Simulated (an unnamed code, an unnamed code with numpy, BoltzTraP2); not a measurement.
The hole mobility against temperature computed for LiF (Griceite), space group Fm-3m.

Method: DFT LDA, scalar-relativistic, plane waves, PAW (unnamed code with numpy post-processing). Run with masses from DFT LDA, scalar-relativistic, plane waves, PAW, coupling from DFT LDA, scalar-relativistic, plane waves, PAW, ε∞ 2.091, ε static 11.81, LO energy 76.41 meV, effective (Hellwarth-Biaggio B), longitudinal modulus 122.9 GPa, potential reference deepest semicore band, electron DOS mass 0.9 m_e, one valley and band, electron conductivity mass 0.9 m_e, electron valleys or bands 1, hole DOS mass 3.85 m_e, one valley and band, hole conductivity mass 3.28 m_e, hole valleys or bands 12. The continuum model cannot tell whether a carrier traps itself on a few atoms, as holes do in many halides and oxides. Semilocal functionals usually give gaps that are too small, and light masses that are too light along with them.

Polar modes alone. Table of hole mobility, Hellwarth polaron by temperature:

| temperature (K) | hole mobility, Hellwarth polaron (cm²/Vs) |
| --- | --- |
| 100 | 276 |
| 150 | 13.2 |
| 200 | 2.64 |
| 300 | 0.433 |
| 400 | 0.149 |
| 500 | 0.0744 |
| 700 | 0.0358 |

Question: What does this show?

More phonons scatter more, so the phonon-limited mobility falls as the temperature rises. The hole mobility, Hellwarth polaron is 0.433 cm²/Vs at 300 K.

Measured cost of this study's runs, whether or not they are used above (LiF, 2 atoms), all on 4 threads of Arm Neoverse V2, shared host:

| program | run | level | k-mesh | cutoff | dense mesh | runs | wall time |
| --- | --- | --- | --- | --- | --- | --- | --- |
| unnamed code | SCF | LDA | 8×8×8 to 10×10×10 | 420 eV to 1142.9 eV | – | 4 | 0.29 to 0.69 s each |
| unnamed code | SCF, dense-mesh levels and bands, from a saved state | LDA | 10×10×10 | 420 eV to 1142.9 eV | 24×24×24 | 3 | 0.86 to 2.8 s each |
| unnamed code | SCF and states at listed k-points, from a saved state | LDA | 10×10×10 | 420 eV to 1142.9 eV | – | 9 | 0.31 to 1 s each |
| BoltzTraP2 | BoltzTraP2 interpolation and integration | LDA | – | – | 24×24×24 | 1 | 7 s |
| unnamed code | SCF and states at listed k-points | LDA | 8×8×8 | 420 eV | – | 12 | 0.29 to 0.91 s each |
| unnamed code | DFPT phonons | LDA | 10×10×10 | 420 eV | – | 1 | 2.9 s |
| unnamed code | SCF | PBE | 10×10×10 | 420 eV | – | 1 | 0.32 s |
| unnamed code | SCF, dense-mesh levels and bands, from a saved state | PBE | 10×10×10 | 420 eV | 24×24×24 | 1 | 0.88 s |
| unnamed code | SCF and states at listed k-points, from a saved state | PBE | 10×10×10 | 420 eV | – | 3 | 0.31 to 0.42 s each |
| unnamed code | SCF and states at listed k-points | PBE | 8×8×8 | 420 eV | – | 6 | 0.3 to 0.43 s each |
| unnamed code | SCF | PBEsol | 10×10×10 | 420 eV | – | 1 | 0.31 s |
| unnamed code | SCF, dense-mesh levels and bands, from a saved state | PBEsol | 10×10×10 | 420 eV | 24×24×24 | 1 | 0.88 s |
| unnamed code | SCF and states at listed k-points, from a saved state | PBEsol | 10×10×10 | 420 eV | – | 3 | 0.34 to 0.43 s each |
| unnamed code | SCF and states at listed k-points | PBEsol | 8×8×8 | 420 eV | – | 6 | 0.31 to 0.42 s each |
| unnamed code | SCF | r2SCAN | 10×10×10 | 500 eV | – | 1 | 0.57 s |
| unnamed code | SCF, dense-mesh levels and bands, from a saved state | r2SCAN | 10×10×10 | 500 eV | 20×20×20 | 1 | 1.3 s |
| unnamed code | SCF and states at listed k-points, from a saved state | r2SCAN | 10×10×10 | 500 eV | – | 3 | 0.55 to 0.75 s each |
| unnamed code | SCF and states at listed k-points | r2SCAN | 8×8×8 | 500 eV | – | 6 | 0.58 to 0.8 s each |
| unnamed code | cell relaxation | LDA | 10×10×10 | 420 eV | – | 1 | 2.5 s |
| unnamed code | cell relaxation | PBE+D3(BJ) | 10×10×10 | 420 eV | – | 1 | 1.5 s |
| unnamed code | SCF | PBE+D3(BJ) | 10×10×10 | 420 eV | – | 1 | 0.31 s |
| unnamed code | SCF, dense-mesh levels and bands, from a saved state | PBE+D3(BJ) | 10×10×10 | 420 eV | 24×24×24 | 1 | 0.87 s |
| unnamed code | SCF and states at listed k-points, from a saved state | PBE+D3(BJ) | 10×10×10 | 420 eV | – | 3 | 0.31 to 0.42 s each |

[Hosts, paths, dates, database ids (printed as entryN), source tags and the programs' standing remarks are cut or masked in the printed files.]
